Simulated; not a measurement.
# Magnetic state of VS2 from several starts

A self-consistent run ends on one state, which hangs on the start. Several orders of VS2 are therefore started and their energies compared.

Main program and level: unnamed code; PBEsol with U = 3.2 eV on V d; plane-wave spin-polarised DFT, collinear, PAW, self-consistent single point; PAW set soft_1.

Report form: the programs' logs are mostly left out.

## 1. The starting structure

Symmetry: P-3m1, No. 164, trigonal system. The conventional cell has a = 3.270 Å, b = 3.270 Å, c = 5.933 Å, α = 90.00°, β = 90.00°, γ = 120.00°. Nearest to V lie 6 S at 2.36 Å. Nearest to S lie 3 V at 2.36 Å. Farther neighbours and most contacts between anions are not listed.

## 2. Run 1 (ferro +)

The first start has every moment pointing the same way.

Input file input.yaml:

```yaml
crystal:
  lattice:
    - [3.2696652275, 0.0, 0.0]
    - [-1.6348326138, 2.8316131489, 0.0]
    - [0.0, 0.0, 5.93307177]
  atoms:
    - { symbol: V, position: [0.0, 0.0, 0.0], spin: 2.0 }
    - { symbol: S, position: [0.66666667, 0.33333333, 0.76062333] }
    - { symbol: S, position: [0.33333333, 0.66666667, 0.23937667] }
magnetization:
  spin_polarized: true
kpoints:
  mp_grid: { grid: [10, 10, 6] }
hamiltonian:
  xc: pbesol
  hubbard:
    sites: [{ species: V, l: d, u_eff: 3.2 }]
    projectors: ortho-atomic
  pseudopotentials: { kind: paw, paw: { folder: soft_1 }, xc_functional: pbe }
scf:
  occupations: { method: fermi_dirac, width: 0.05 }
checkpoint:
  write: ground.run
  compress: false
  write_wavefunctions: false
  write_every: 100000
```

Run with:

```console
$ dft run input.yaml --threads 4 --pin off --max-ram 8192MiB --backend cpu --events-out ev --progress --plain --runs-dir out
```

It took 78 s on 4 threads of Arm Neoverse V2, shared host; peak memory 1.6 GiB.

Site moment by atom:

```csv
atom,site moment (μB)
V1,1.24
S2,-0.15
S3,-0.15
```

The run ends ferromagnetic, with moments up to 1.24 μB.

## 3. Start 2: antiferro q=(0,1/2,0) +−

Wavevectors q are in fractions of the reciprocal vectors of the first cell as typed.

Opposed moments come next; the k mesh has the same density, so that energies compare.

The shells start from the occupation matrices of the lowest run so far, in the hope that the orders share one orbital state.

The cell is doubled to 6 atoms to hold this order.

Input file input.yaml:

```yaml
crystal:
  lattice:
    - [3.2696652275, 0.0, 0.0]
    - [-3.2696652276, 5.6632262978, 0.0]
    - [0.0, 0.0, 5.93307177]
  atoms:
    - { symbol: V, position: [0.0, 0.0, 0.0], spin: 2.0 }
    - { symbol: V, position: [0.0, 0.5, 0.0], spin: -2.0 }
    - { symbol: S, position: [0.66666667, 0.166666665, 0.76062333] }
    - { symbol: S, position: [0.66666667, 0.666666665, 0.76062333] }
    - { symbol: S, position: [0.33333333, 0.333333335, 0.23937667] }
    - { symbol: S, position: [0.33333333, 0.833333335, 0.23937667] }
magnetization:
  spin_polarized: true
kpoints:
  mp_grid: { grid: [10, 5, 6] }
hamiltonian:
  xc: pbesol
  hubbard:
    occupation_matrices:
      a0_more:
        matrix:
          - [0.2682, 0.0452, -0.0261, 0.0204, -0.0354]
          - [0.0452, 0.5818, 0.0265, -0.0738, -0.0831]
          - [-0.0261, 0.0265, 0.6124, -0.1683, -0.0738]
          - [0.0204, -0.0738, -0.1683, 0.6612, 0.1746]
          - [-0.0354, -0.0831, -0.0738, 0.1746, 0.4595]
      a0_less:
        matrix:
          - [0.1206, 0.0009, -0.0005, -0.002, 0.0034]
          - [0.0009, 0.2836, -0.0014, 0.0057, 0.1073]
          - [-0.0005, -0.0014, 0.282, 0.1139, 0.0057]
          - [-0.002, 0.0057, 0.1139, 0.1861, -0.0055]
          - [0.0034, 0.1073, 0.0057, -0.0055, 0.1924]
    sites:
      - { site: 0, l: d, u_eff: 3.2, starting_ns: [{ spin: up, occupation_matrix: a0_more }, { spin: down, occupation_matrix: a0_less }] }
      - { site: 1, l: d, u_eff: 3.2, starting_ns: [{ spin: up, occupation_matrix: a0_less }, { spin: down, occupation_matrix: a0_more }] }
    projectors: ortho-atomic
  pseudopotentials: { kind: paw, paw: { folder: soft_1 }, xc_functional: pbe }
scf:
  occupations: { method: fermi_dirac, width: 0.05 }
  lower_state_search: "off"
checkpoint:
  write: ground.run
  compress: false
  write_wavefunctions: false
  write_every: 100000
```

Run time: 34 s. Hardware: 4 threads; peak memory 1.1 GiB; 2.3 min of CPU time.

Site moment by atom:

```csv
atom,site moment (μB)
V1,1.28
V2,-1.28
S3,-0.04
S4,0.04
S5,0.04
S6,-0.04
```

The run ends antiferromagnetic, with moments up to 1.28 μB, 9.01 meV an atom above the first run in free energy.

## 4. Start 3: antiferro q=(0,0,1/2) +−

The density is converged from the given moments; the state reached depends on that start.

To compare like with like, the orbital state of the lowest run so far is carried over.

This order needs a doubled cell of 6 atoms.

This run holds the same structure in another cell (b 6.539 → 3.270 Å, c 5.933 → 11.866 Å).

input.yaml, the sections that differ from step 3:

```yaml
crystal:
  lattice:
    - [3.2696652275, 0.0, 0.0]
    - [-1.6348326138, 2.8316131489, 0.0]
    - [0.0, 0.0, 11.86614354]
  atoms:
    - { symbol: V, position: [0.0, 0.0, 0.0], spin: 2.0 }
    - { symbol: V, position: [0.0, 0.0, 0.5], spin: -2.0 }
    - { symbol: S, position: [0.66666667, 0.33333333, 0.380311665] }
    - { symbol: S, position: [0.66666667, 0.33333333, 0.880311665] }
    - { symbol: S, position: [0.33333333, 0.66666667, 0.119688335] }
    - { symbol: S, position: [0.33333333, 0.66666667, 0.619688335] }
kpoints:
  mp_grid: { grid: [10, 10, 3] }
# magnetization, hamiltonian, scf, checkpoint: as in step 3
```

It took 17 s on 4 threads; peak memory 1.1 GiB.

Site moment by atom:

```csv
atom,site moment (μB)
V1,1.24
V2,-1.24
S3,0.14
S4,-0.14
S5,-0.14
S6,0.14
```

The run ends antiferromagnetic, with moments up to 1.24 μB, 0.705 meV an atom above the first run in free energy.

## 5. Start 4: antiferro q=(0,1/2,1/2) +−

The shells start from the occupation matrices of the lowest run so far, in the hope that the orders share one orbital state.

The cell is doubled to 6 atoms to hold this order.

This run holds the same structure in another cell (b 3.270 → 6.539 Å, c 11.866 → 6.774 Å, α 90.0 → 61.1°, β 90.0 → 104.0°).

input.yaml, the sections that differ from step 4:

```yaml
crystal:
  lattice:
    - [3.2696652275, 0.0, 0.0]
    - [-3.2696652276, 5.6632262978, 0.0]
    - [-1.6348326138, 2.8316131489, 5.93307177]
  atoms:
    - { symbol: V, position: [0.0, 0.0, 0.0], spin: 2.0 }
    - { symbol: V, position: [0.0, 0.5, 0.0], spin: -2.0 }
    - { symbol: S, position: [0.66666667, 0.786355, 0.76062333] }
    - { symbol: S, position: [0.66666667, 0.286355, 0.76062333] }
    - { symbol: S, position: [0.33333333, 0.213645, 0.23937667] }
    - { symbol: S, position: [0.33333333, 0.713645, 0.23937667] }
kpoints:
  mp_grid: { grid: [10, 5, 10] }
# magnetization, hamiltonian, scf, checkpoint: as in step 4
```

The job ended after 52 s (4 threads; peak memory 1.6 GiB; 3.5 min of CPU time).

The run ends antiferromagnetic, with moments up to 1.28 μB, 9.04 meV an atom above the first run in free energy.

## 6. Ranking

Lowest of the starts tried; no proof of the ground state. Ranking, by row:

```csv
typed order,final state,order kept,energy over the lowest (meV an atom),energy (meV a magnetic atom),largest moment (μB),net moment (μB a cell),atoms
ferro +,ferromagnetic,yes,0,0,1.24,1.083,3
"antiferro q=(0,0,1/2) +-",antiferromagnetic,yes,0.705,2.116,1.236,0,6
"antiferro q=(0,1/2,0) +-",antiferromagnetic,yes,9.011,27.03,1.282,0,6
"antiferro q=(0,1/2,1/2) +-",antiferromagnetic,yes,9.044,27.13,1.28,0,6
```

## 7. Check by the couplings

Couplings from a run on the lowest state (constrained moments), the nearest shells, then any above a tenth of the largest J:

```csv
pair,distance (Å),mean J (meV),range within the shell (meV)
V–V,3.27,3.18,2.0
V–V,5.66,1.42,3.3
V–V,5.93,0.0978,0
V–V,6.54,1.88,0.91
V–V,6.77,0.0667,0.025
V–V,8.20,0.00810,0.028
V–V,8.65,0.443,0.31
V–V,8.83,0.00780,0.035
V–V,9.81,0.263,0.86
```

With E = −Σ J e·e over ordered pairs, summed pair by pair out to 11.79 Å, the orders cost (meV a magnetic atom):

```csv
typed order,self-consistent,from the couplings
ferro +,0.0,0.0
"antiferro q=(0,0,1/2) +-",2.1,1.8
"antiferro q=(0,1/2,0) +-",27.0,47.5
"antiferro q=(0,1/2,1/2) +-",27.1,47.5
```

## 8. What came out

```json
{
  "lowest state found": "ferromagnetic (typed ferro +)",
  "largest site moment in that state": "1.24 μB",
  "net moment a cell in that state": "1.08 μB",
  "next state": "antiferromagnetic, 2.12 meV a magnetic atom higher"
}
```

In words: Of the runs that finished, the ferromagnetic state from the start «ferro +» lies lowest, with moments up to 1.24 μB, 2.1 meV a magnetic atom below the next, an antiferromagnetic state. The moments on V change by no more than 4 % between the orders, so they keep their size. The couplings rank the orders as the self-consistent runs do; the largest miss is 20.5 meV, on an order at 27.0 meV.

What this leaves open: The k meshes of the cells are not all equivalent, which blurs small differences. Only free energies at a smearing of 0.05 eV are compared; with states at the Fermi level the differences shift at zero width. Only 4 distinct end states were reached, which is no proof of the ground state: further patterns and wavevectors are not in the ranking. The cell is a computed entry of a database, at its computed volume; whether it is the phase that this substance takes at low temperature was not checked, so the results belong to this structure alone. This state has no gap, for one spin at least. Whether the real crystal is a metal was not checked: correlation or a distortion that this level or cell lacks can open a gap in such compounds, and a U can create order in a metal.

[Logs and program files are shortened in this print: banners, set-up blocks, solver, clock and traceback lines can be left out without a mark of their own.]

[Logs are printed without paths, hosts, clocks, repeated set-up lines and the standing remarks that a program may print on its own settings, such as how far it seeks lower states.]

[Hosts, paths, dates, database ids (printed as entryN), source tags and the programs' standing remarks are cut or masked in the printed files.]

[Where a cell is said to come from a database of computed structures, the database is the Materials Project.]
